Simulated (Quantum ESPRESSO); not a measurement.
# Strain and the band edges of BeSe

What does a small strain do to the gap and valleys of BeSe?

Main program and level: Quantum ESPRESSO 7.5; DFT PBE, scalar-relativistic, plane waves, PseudoDojo norm-conserving pseudopotentials, table sr-pbe-0.4.1-standard.

The database entry behind the starting cell differs from later determinations by our own check (about 1.3 % short), so it need not match the best structure at ambient conditions.

## 1. Set-up

Symmetry: F-43m, No. 216, cubic system. The conventional cell has a = 5.070 Å, b = 5.070 Å, c = 5.070 Å, α = 90.00°, β = 90.00°, γ = 90.00°. Nearest to Be lie 4 Se at 2.20 Å. Nearest to Se lie 4 Be at 2.20 Å. Farther neighbours and most contacts between anions are not listed.

As a file:

```cif
data_structure
_symmetry_space_group_name_H-M 'F-43m'
_symmetry_Int_Tables_number 216
_cell_length_a 5.0700
_cell_length_b 5.0700
_cell_length_c 5.0700
_cell_angle_alpha 90.000
_cell_angle_beta 90.000
_cell_angle_gamma 90.000
_cell_volume 130.32
loop_
_atom_site_label
_atom_site_type_symbol
_atom_site_symmetry_multiplicity
_atom_site_Wyckoff_symbol
_atom_site_fract_x
_atom_site_fract_y
_atom_site_fract_z
_atom_site_occupancy
Be1 Be 4 a 0.00000 0.00000 0.00000 1
Se1 Se 4 c 0.25000 0.25000 0.25000 1
```

## 2. Ground state

The self-consistent density of the unstrained cell, on which its band runs build.

File scf.in:

```
 &control
    calculation='scf',
    prefix='x',
    outdir='./tmp',
    pseudo_dir='./pseudo',
    tprnfor=.true.,
    tstress=.true.,
 /
 &system
    ibrav=0,
    nat=2,
    ntyp=2,
    ecutwfc=88.0,
    occupations='fixed',
    nbnd=12,
 /
 &electrons
    conv_thr=1.0d-12,
    mixing_beta=0.7,
    electron_maxstep=100,
 /
ATOMIC_SPECIES
 Be      9.0122  Be.upf
 Se     78.9710  Se.upf
CELL_PARAMETERS angstrom
     0.000000000    2.535000000    2.535000000
     2.535000000    0.000000000    2.535000000
     2.535000000    2.535000000    0.000000000
ATOMIC_POSITIONS crystal
 Be     0.000000000   0.000000000   0.000000000
 Se     0.750000000   0.750000000   0.750000000
K_POINTS automatic
 8 8 8 0 0 0
```

Run with:

```bash
$ OMP_NUM_THREADS=1 mpirun -n 4 pw.x -nk 4 -in scf.in > scf.out
```

Log:

```text
Program PWSCF v.7.5

     This program is part of the open-source Quantum ESPRESSO suite
     for quantum simulation of materials; please cite
         "P. Giannozzi et al., J. Phys.:Condens. Matter 21 395502 (2009);
         "P. Giannozzi et al., J. Phys.:Condens. Matter 29 465901 (2017);
         "P. Giannozzi et al., J. Chem. Phys. 152 154105 (2020);
     in publications or presentations arising from this work. More details at

     Message from routine setup:
[...]
Total force =     0.000000     Total SCF correction =     0.000000

     Computing stress (Cartesian axis) and pressure

          total   stress  (Ry/bohr**3)                   (kbar)     P=       55.10
   0.00037458   0.00000000   0.00000000           55.10        0.00        0.00
   0.00000000   0.00037458   0.00000000            0.00       55.10        0.00
   0.00000000   0.00000000   0.00037458            0.00        0.00       55.10

     Writing all to output data dir ./tmp/x.save/ :
     XML data file, charge density, pseudopotentials, collected wavefunctions

   JOB DONE.
[key lines of the parts left out:]
!    total energy              =    -270.49720179 Ry
convergence has been achieved in  10 iterations
```

Wall time 7.7 s (4 MPI ranks of Arm Neoverse V1, shared host); peak memory 0.08 GiB; 30 s of CPU time.

Numbers from this step:

| Property | Result |
| --- | --- |
| free energy | -3680.3019 eV |
| energy per atom | -1840.1510 eV |
| volume per atom | 16.29 Å³ |
| pressure | 5.510 GPa |
| gap on the ground-state mesh | 2.536 eV |

At this level the gap is 2.54 eV on the k-mesh of the self-consistent run, which can miss the band edges.

## 3. Effective masses

The curvature is taken from levels at small steps around each extremum, in 13 directions and at two step lengths.

File bands.in:

```
 &control
  verbosity = 'high'
    calculation='bands',
    prefix='x',
    outdir='./tmp',
    pseudo_dir='./pseudo',
 /
 &system
  nbnd = 18
    ibrav=0,
    nat=2,
    ntyp=2,
    ecutwfc=88.0,
    occupations='fixed',
 /
 &electrons
  diago_full_acc = .true.
  diago_thr_init = 1.0d-9
    conv_thr=1.0d-12,
    mixing_beta=0.7,
    electron_maxstep=100,
 /
ATOMIC_SPECIES
 Be      9.0122  Be.upf
 Se     78.9710  Se.upf
CELL_PARAMETERS angstrom
     0.000000000    2.535000000    2.535000000
     2.535000000    0.000000000    2.535000000
     2.535000000    2.535000000    0.000000000
ATOMIC_POSITIONS crystal
 Be     0.000000000   0.000000000   0.000000000
 Se     0.750000000   0.750000000   0.750000000
K_POINTS crystal
 106
   0.000000000 -0.500000000 -0.500000000 1
   0.000000000 -0.483861689 -0.483861689 1
   0.016138311 -0.500000000 -0.483861689 1
   0.016138311 -0.483861689 -0.500000000 1
   0.011411509 -0.488588491 -0.477176981 1
  -0.011411509 -0.488588491 -0.500000000 1
   0.011411509 -0.477176981 -0.488588491 1
  -0.011411509 -0.500000000 -0.488588491 1
      [... 98 more points cut here ...]
```

Run with:

```bash
$ OMP_NUM_THREADS=1 mpirun -n 4 pw.x -nk 4 -in bands.in > bands.out
```

Log:

```text
[banner, memory and clock lines left out]
Program PWSCF v.7.5

     Atomic positions and unit cell read from directory:
     ./tmp/x.save/

     Message from routine setup:
     using ibrav=0 with symmetry is DISCOURAGED, use correct ibrav instead

     G-vector sticks info

     bravais-lattice index     =            0
     lattice parameter (alat)  =       6.7747  a.u.
     unit-cell volume          =     219.8672 (a.u.)^3
     number of atoms/cell      =            2
     number of atomic types    =            2
     number of electrons       =        20.00
[...]
-91.4329 -38.7125 -38.7101 -38.7101 -38.7050 -38.7036  -4.0120   2.8449
[...]
24.9085  24.9085

          k =-0.7071 0.0228-0.0000 (  3038 PWs)   bands (ev):

[...]
24.7579  24.9016

          k =-0.7071 0.0000 0.0228 (  3038 PWs)   bands (ev):

[...]
24.7579  24.9016

     [... levels at further points cut ...]
          k = 0.0099-0.0099-0.0099 (  3116 PWs)   bands (ev):

   -91.4330 -38.7122 -38.7122 -38.7122 -38.7045 -38.7045  -5.9537   8.1103
     8.1299   8.1299  12.8366  13.1628  13.1628  13.1746  20.4583  20.8270
    20.8270  22.8938

     XML data file, pseudopotentials, collected wavefunctions
```

Elapsed: 17 s, on 4 MPI ranks; peak memory 0.09 GiB; 69 s of CPU time.

Numbers from this step:

- gap: 2.536 eV
- least direct gap at the extrema: 4.697 eV

Principal masses from central differences at 0.008 and 0.03 1/Å; none where several bands meet, where no mass tensor could be fitted or where the gap at the point is too small for a parabola; 0.04 and 0.08 1/Å away from Γ, extrapolated to zero step, since the plane-wave count jumps with k. Band extrema:

| band | point | k1 | k2 | k3 | valleys in the zone | degeneracy | E - E_VBM (eV) | direct gap there (eV) | m1 (m_e) | m2 (m_e) | m3 (m_e) | DOS mass of one valley (m_e) | conductivity mass (m_e) | non-parabolicity (1/eV) |
| --- | --- | --- | --- | --- | --- | --- | --- | --- | --- | --- | --- | --- | --- | --- |
| conduction | X | 0 | 0.5 | 0.5 | 3 | 1 | 2.536 | 5.346 | 0.26 | 0.26 | 0.856 | 0.387 | 0.339 | - |
| valence | Γ | 0 | 0 | 0 | 1 | 3 | 0 | 4.697 | - | - | - | - | - | - |

The refined gap is 2.536 eV, within a few meV of the value on the ground-state mesh. The valence top is threefold here, which spin–orbit coupling would split.

## 4. Ground state of the strained cell: uniform, +1 %

Uniform scaling of the cell gives the volume potentials and the stiffness against it.

The cell differs from the one that the last finished run ended in (a 3.585 → 3.621 Å, b 3.585 → 3.621 Å, c 3.585 → 3.621 Å).

scf.in, as its differences from that of step 2:

```diff
@@ -17,3 +17,3 @@
  &electrons
-    conv_thr=1.0d-12,
+    conv_thr=1.0d-10,
     mixing_beta=0.7,
@@ -25,5 +25,5 @@
 CELL_PARAMETERS angstrom
-     0.000000000    2.535000000    2.535000000
-     2.535000000    0.000000000    2.535000000
-     2.535000000    2.535000000    0.000000000
+     0.000000000    2.560350000    2.560350000
+     2.560350000    0.000000000    2.560350000
+     2.560350000    2.560350000    0.000000000
 ATOMIC_POSITIONS crystal
@@ -32,2 +32,2 @@
 K_POINTS automatic
- 8 8 8 0 0 0
+ 6 6 6 0 0 0
```

Run with:

```bash
$ OMP_NUM_THREADS=1 mpirun -n 4 pw.x -nk 4 -in scf.in > scf.out
```

Log:

```text
[banner, memory and clock lines left out]
Program PWSCF v.7.5

     Message from routine setup:
     using ibrav=0 with symmetry is DISCOURAGED, use correct ibrav instead

     G-vector sticks info

     bravais-lattice index     =            0
     lattice parameter (alat)  =       6.8425  a.u.
     unit-cell volume          =     226.5294 (a.u.)^3
     number of atoms/cell      =            2
     number of atomic types    =            2
     number of electrons       =        20.00
[...]
atom    2 type  2   force =     0.00000000   -0.00000000    0.00000000

     Total force =     0.000000     Total SCF correction =     0.000000

     Computing stress (Cartesian axis) and pressure

          total   stress  (Ry/bohr**3)                   (kbar)     P=       28.28
   0.00019226  -0.00000000  -0.00000000           28.28       -0.00       -0.00
  -0.00000000   0.00019226   0.00000000           -0.00       28.28        0.00
  -0.00000000   0.00000000   0.00019226           -0.00        0.00       28.28

     XML data file, charge density, pseudopotentials, collected wavefunctions
[key lines of the parts left out:]
!    total energy              =    -270.49877478 Ry
convergence has been achieved in   8 iterations
```

It took 4 s on 4 MPI ranks; peak memory 0.25 GiB; 16 s of CPU time.

A gap read on the k-mesh alone can miss the band edges.

## 5. Strained cell: uniform, +1 %

The levels at the band extrema in this cell.

File bands.in:

```
 &control
  verbosity = 'high'
    calculation='bands',
    prefix='x',
    outdir='./tmp',
    pseudo_dir='./pseudo',
 /
 &system
  nbnd = 18
    ibrav=0,
    nat=2,
    ntyp=2,
    ecutwfc=88.0,
    occupations='fixed',
 /
 &electrons
  diago_full_acc = .true.
  diago_thr_init = 1.0d-9
    conv_thr=1.0d-10,
    mixing_beta=0.7,
    electron_maxstep=100,
 /
ATOMIC_SPECIES
 Be      9.0122  Be.upf
 Se     78.9710  Se.upf
CELL_PARAMETERS angstrom
     0.000000000    2.560350000    2.560350000
     2.560350000    0.000000000    2.560350000
     2.560350000    2.560350000    0.000000000
ATOMIC_POSITIONS crystal
 Be     0.000000000   0.000000000   0.000000000
 Se     0.750000000   0.750000000   0.750000000
K_POINTS crystal
 4
   0.000000000  0.500000000  0.500000000 1
   0.500000000  0.000000000  0.500000000 1
   0.500000000  0.500000000  0.000000000 1
   0.000000000  0.000000000  0.000000000 1
```

Run with:

```bash
$ OMP_NUM_THREADS=1 mpirun -n 4 pw.x -nk 4 -in bands.in > bands.out
```

Log:

```text
[banner, memory and clock lines left out]
Program PWSCF v.7.5

     Atomic positions and unit cell read from directory:
     ./tmp/x.save/

     Message from routine setup:
     using ibrav=0 with symmetry is DISCOURAGED, use correct ibrav instead

     G-vector sticks info

     bravais-lattice index     =            0
     lattice parameter (alat)  =       6.8425  a.u.
     unit-cell volume          =     226.5294 (a.u.)^3
     number of atoms/cell      =            2
     number of atomic types    =            2
     number of electrons       =        20.00
[...]
5.0153   5.0153  10.3190  11.9324  19.5661  19.5661  22.5206  22.6752
    24.2478  24.2478

          k = 0.0000 0.7071 0.0000 (  3138 PWs)   bands (ev):

   -91.9197 -39.0709 -39.0689 -39.0689 -39.0644 -39.0632  -4.3266   2.5747
[...]
24.2478  24.2478

          k = 0.0000 0.0000 0.7071 (  3138 PWs)   bands (ev):

[...]
24.2478  24.2478

          k = 0.0000 0.0000 0.0000 (  3143 PWs)   bands (ev):

   -91.9197 -39.0706 -39.0706 -39.0706 -39.0639 -39.0639  -6.1721   7.7158
     7.7158   7.7158  12.1864  12.7445  12.7445  12.7445  19.8708  20.3440
    20.3440  22.3748

     XML data file, pseudopotentials, collected wavefunctions
```

The job ended after 1.4 s (4 MPI ranks; peak memory 0.25 GiB).

From the highest filled level of the list; bands 1 to 10 are filled. Levels at the listed points:

| k1 | k2 | k3 | band 8 (eV) | band 9 (eV) | band 10 (eV) | band 11 (eV) | band 12 (eV) | band 13 (eV) |
| --- | --- | --- | --- | --- | --- | --- | --- | --- |
| 0 | 0.5 | 0.5 | -5.141 | -2.7 | -2.7 | 2.603 | 4.217 | 11.85 |
| 0.5 | 0 | 0.5 | -5.141 | -2.7 | -2.7 | 2.603 | 4.217 | 11.85 |
| 0.5 | 0.5 | 0 | -5.141 | -2.7 | -2.7 | 2.603 | 4.217 | 11.85 |
| 0 | 0 | 0 | 0 | 0 | 0 | 4.471 | 5.029 | 5.029 |

## 6. Ground state of the strained cell: uniform, -1 %

The same strain reversed: the difference of the two runs gives the linear term.

The cell differs from the one that the last finished run ended in (a 3.621 → 3.549 Å, b 3.621 → 3.549 Å, c 3.621 → 3.549 Å).

scf.in, as its differences from that of step 4:

```diff
@@ -25,5 +25,5 @@
 CELL_PARAMETERS angstrom
-     0.000000000    2.560350000    2.560350000
-     2.560350000    0.000000000    2.560350000
-     2.560350000    2.560350000    0.000000000
+     0.000000000    2.509650000    2.509650000
+     2.509650000    0.000000000    2.509650000
+     2.509650000    2.509650000    0.000000000
 ATOMIC_POSITIONS crystal
```

Run with:

```bash
$ OMP_NUM_THREADS=1 mpirun -n 4 pw.x -nk 4 -in scf.in > scf.out
```

Log:

```text
[banner, memory and clock lines left out]
Program PWSCF v.7.5

     Message from routine setup:
     using ibrav=0 with symmetry is DISCOURAGED, use correct ibrav instead

     G-vector sticks info

     bravais-lattice index     =            0
     lattice parameter (alat)  =       6.7070  a.u.
     unit-cell volume          =     213.3369 (a.u.)^3
     number of atoms/cell      =            2
     number of atomic types    =            2
     number of electrons       =        20.00
[...]
atom    2 type  2   force =    -0.00000000   -0.00000000   -0.00000000

     Total force =     0.000000     Total SCF correction =     0.000000

     Computing stress (Cartesian axis) and pressure

          total   stress  (Ry/bohr**3)                   (kbar)     P=       86.26
   0.00058639  -0.00000000  -0.00000000           86.26       -0.00       -0.00
  -0.00000000   0.00058639  -0.00000000           -0.00       86.26       -0.00
  -0.00000000  -0.00000000   0.00058639           -0.00       -0.00       86.26

     XML data file, charge density, pseudopotentials, collected wavefunctions
[key lines of the parts left out:]
!    total energy              =    -270.49374606 Ry
convergence has been achieved in   8 iterations
```

Elapsed: 3.9 s, on 4 MPI ranks; peak memory 0.25 GiB; 15 s of CPU time.

The run ends at a pressure of 8.63 GPa.

## 7. Strained cell: uniform, -1 %

bands.in, as its differences from that of step 5:

```diff
@@ -26,5 +26,5 @@
 CELL_PARAMETERS angstrom
-     0.000000000    2.560350000    2.560350000
-     2.560350000    0.000000000    2.560350000
-     2.560350000    2.560350000    0.000000000
+     0.000000000    2.509650000    2.509650000
+     2.509650000    0.000000000    2.509650000
+     2.509650000    2.509650000    0.000000000
 ATOMIC_POSITIONS crystal
```

Run with:

```bash
$ OMP_NUM_THREADS=1 mpirun -n 4 pw.x -nk 4 -in bands.in > bands.out
```

Log:

```text
[banner, memory and clock lines left out]
Program PWSCF v.7.5

     Atomic positions and unit cell read from directory:
     ./tmp/x.save/

     Message from routine setup:
     using ibrav=0 with symmetry is DISCOURAGED, use correct ibrav instead

     G-vector sticks info

     bravais-lattice index     =            0
     lattice parameter (alat)  =       6.7070  a.u.
     unit-cell volume          =     213.3369 (a.u.)^3
     number of atoms/cell      =            2
     number of atomic types    =            2
     number of electrons       =        20.00
[...]
5.6466   5.6466  11.0350  12.7451  20.9271  20.9271  24.1129  24.1672
    25.5107  25.5107

          k = 0.0000 0.7071 0.0000 (  2954 PWs)   bands (ev):

   -90.9345 -38.3309 -38.3282 -38.3282 -38.3225 -38.3208  -3.6648   3.1042
[...]
25.5107  25.5107

          k = 0.0000 0.0000 0.7071 (  2954 PWs)   bands (ev):

[...]
25.5107  25.5107

          k = 0.0000 0.0000 0.0000 (  2975 PWs)   bands (ev):

   -90.9346 -38.3305 -38.3305 -38.3305 -38.3218 -38.3218  -5.7276   8.5725
     8.5725   8.5725  13.5039  13.5862  13.5862  13.5862  21.0623  21.3824
    21.3824  23.4448

     XML data file, pseudopotentials, collected wavefunctions
```

The job ended after 1.4 s (4 MPI ranks; peak memory 0.25 GiB; 5.3 s of CPU time).

From the highest filled level of the list; bands 1 to 10 are filled. Levels at the listed points:

| k1 | k2 | k3 | band 8 (eV) | band 9 (eV) | band 10 (eV) | band 11 (eV) | band 12 (eV) | band 13 (eV) |
| --- | --- | --- | --- | --- | --- | --- | --- | --- |
| 0 | 0.5 | 0.5 | -5.468 | -2.926 | -2.926 | 2.462 | 4.173 | 12.35 |
| 0.5 | 0 | 0.5 | -5.468 | -2.926 | -2.926 | 2.462 | 4.173 | 12.35 |
| 0.5 | 0.5 | 0 | -5.468 | -2.926 | -2.926 | 2.462 | 4.173 | 12.35 |
| 0 | 0 | 0 | 0 | 0 | 0 | 4.931 | 5.014 | 5.014 |

## 8. Ground state of the strained cell: along z, +1 %

A stretch along z lowers the symmetry: it can split degenerate edges and shift valleys on the z axis against those on x and y.

The cell differs from the one that the last finished run ended in (a 3.549 → 3.603 Å, b 3.549 → 3.603 Å, c 3.549 → 3.585 Å, γ 60.0 → 59.7°).

scf.in, as its differences from that of step 6:

```diff
@@ -25,5 +25,5 @@
 CELL_PARAMETERS angstrom
-     0.000000000    2.509650000    2.509650000
-     2.509650000    0.000000000    2.509650000
-     2.509650000    2.509650000    0.000000000
+     0.000000000    2.535000000    2.560350000
+     2.535000000    0.000000000    2.560350000
+     2.535000000    2.535000000    0.000000000
 ATOMIC_POSITIONS crystal
```

Run with:

```bash
$ OMP_NUM_THREADS=1 mpirun -n 4 pw.x -nk 4 -in scf.in > scf.out
```

Log:

```text
[banner, memory and clock lines left out]
Program PWSCF v.7.5

     Message from routine setup:
     using ibrav=0 with symmetry is DISCOURAGED, use correct ibrav instead

     G-vector sticks info

     bravais-lattice index     =            0
     lattice parameter (alat)  =       6.8087  a.u.
     unit-cell volume          =     222.0659 (a.u.)^3
     number of atoms/cell      =            2
     number of atomic types    =            2
     number of electrons       =        20.00
[...]
atom    2 type  2   force =    -0.00000000    0.00000000    0.00000000

     Total force =     0.000000     Total SCF correction =     0.000000

     Computing stress (Cartesian axis) and pressure

          total   stress  (Ry/bohr**3)                   (kbar)     P=       46.11
   0.00033209  -0.00000000   0.00000000           48.85       -0.00        0.00
   0.00000000   0.00033209  -0.00000000            0.00       48.85       -0.00
  -0.00000000   0.00000000   0.00027611           -0.00        0.00       40.62

     XML data file, charge density, pseudopotentials, collected wavefunctions
[key lines of the parts left out:]
!    total energy              =    -270.49760506 Ry
convergence has been achieved in   8 iterations
```

It took 6.8 s on 4 MPI ranks; peak memory 0.25 GiB.

The run ends at a pressure of 4.61 GPa.

## 9. Strained cell: along z, +1 %

bands.in, as its differences from that of step 7:

```diff
@@ -26,5 +26,5 @@
 CELL_PARAMETERS angstrom
-     0.000000000    2.509650000    2.509650000
-     2.509650000    0.000000000    2.509650000
-     2.509650000    2.509650000    0.000000000
+     0.000000000    2.535000000    2.560350000
+     2.535000000    0.000000000    2.560350000
+     2.535000000    2.535000000    0.000000000
 ATOMIC_POSITIONS crystal
```

Run with:

```bash
$ OMP_NUM_THREADS=1 mpirun -n 4 pw.x -nk 4 -in bands.in > bands.out
```

Log:

```text
[banner, memory and clock lines left out]
Program PWSCF v.7.5

     Atomic positions and unit cell read from directory:
     ./tmp/x.save/

     Message from routine setup:
     using ibrav=0 with symmetry is DISCOURAGED, use correct ibrav instead

     G-vector sticks info

     bravais-lattice index     =            0
     lattice parameter (alat)  =       6.8087  a.u.
     unit-cell volume          =     222.0659 (a.u.)^3
     number of atoms/cell      =            2
     number of atomic types    =            2
     number of electrons       =        20.00
[...]
5.1870   5.2033  10.5285  12.1665  20.0034  20.0142  23.0851  23.1467
    24.6434  24.6667

          k = 0.0000 0.7107 0.0000 (  3090 PWs)   bands (ev):

   -91.5970 -38.8302 -38.8280 -38.8256 -38.8229 -38.8204  -4.0970   2.7689
[...]
24.6434  24.6667

          k = 0.0000 0.0000 0.7036 (  3082 PWs)   bands (ev):

[...]
24.6774  24.6774

          k = 0.0000 0.0000 0.0000 (  3119 PWs)   bands (ev):

   -91.5971 -38.8299 -38.8299 -38.8276 -38.8232 -38.8203  -6.0267   7.9562
     8.0131   8.0131  12.6145  13.0134  13.0134  13.0331  20.2600  20.5606
    20.8016  22.5336

     XML data file, pseudopotentials, collected wavefunctions
```

It took 1.5 s on 4 MPI ranks; peak memory 0.25 GiB.

From the highest filled level of the list; bands 1 to 10 are filled. Levels at the listed points:

| k1 | k2 | k3 | band 8 (eV) | band 9 (eV) | band 10 (eV) | band 11 (eV) | band 12 (eV) | band 13 (eV) |
| --- | --- | --- | --- | --- | --- | --- | --- | --- |
| 0 | 0.5 | 0.5 | -5.244 | -2.826 | -2.81 | 2.515 | 4.153 | 11.99 |
| 0.5 | 0 | 0.5 | -5.244 | -2.826 | -2.81 | 2.515 | 4.153 | 11.99 |
| 0.5 | 0.5 | 0 | -5.31 | -2.74 | -2.74 | 2.588 | 4.249 | 11.99 |
| 0 | 0 | 0 | -0.0569 | 0 | 0 | 4.601 | 5 | 5 |

(Part 1 of 2 ends here.)

[Launcher and loader lines and one remark on files are left out of these logs.]

[Logs are printed without paths, hosts, clocks, repeated set-up lines and the standing remarks that a program may print on its own settings, such as how far it seeks lower states.]

[Hosts, paths, dates, database ids (printed as entryN), source tags and the programs' standing remarks are cut or masked in the printed files.]
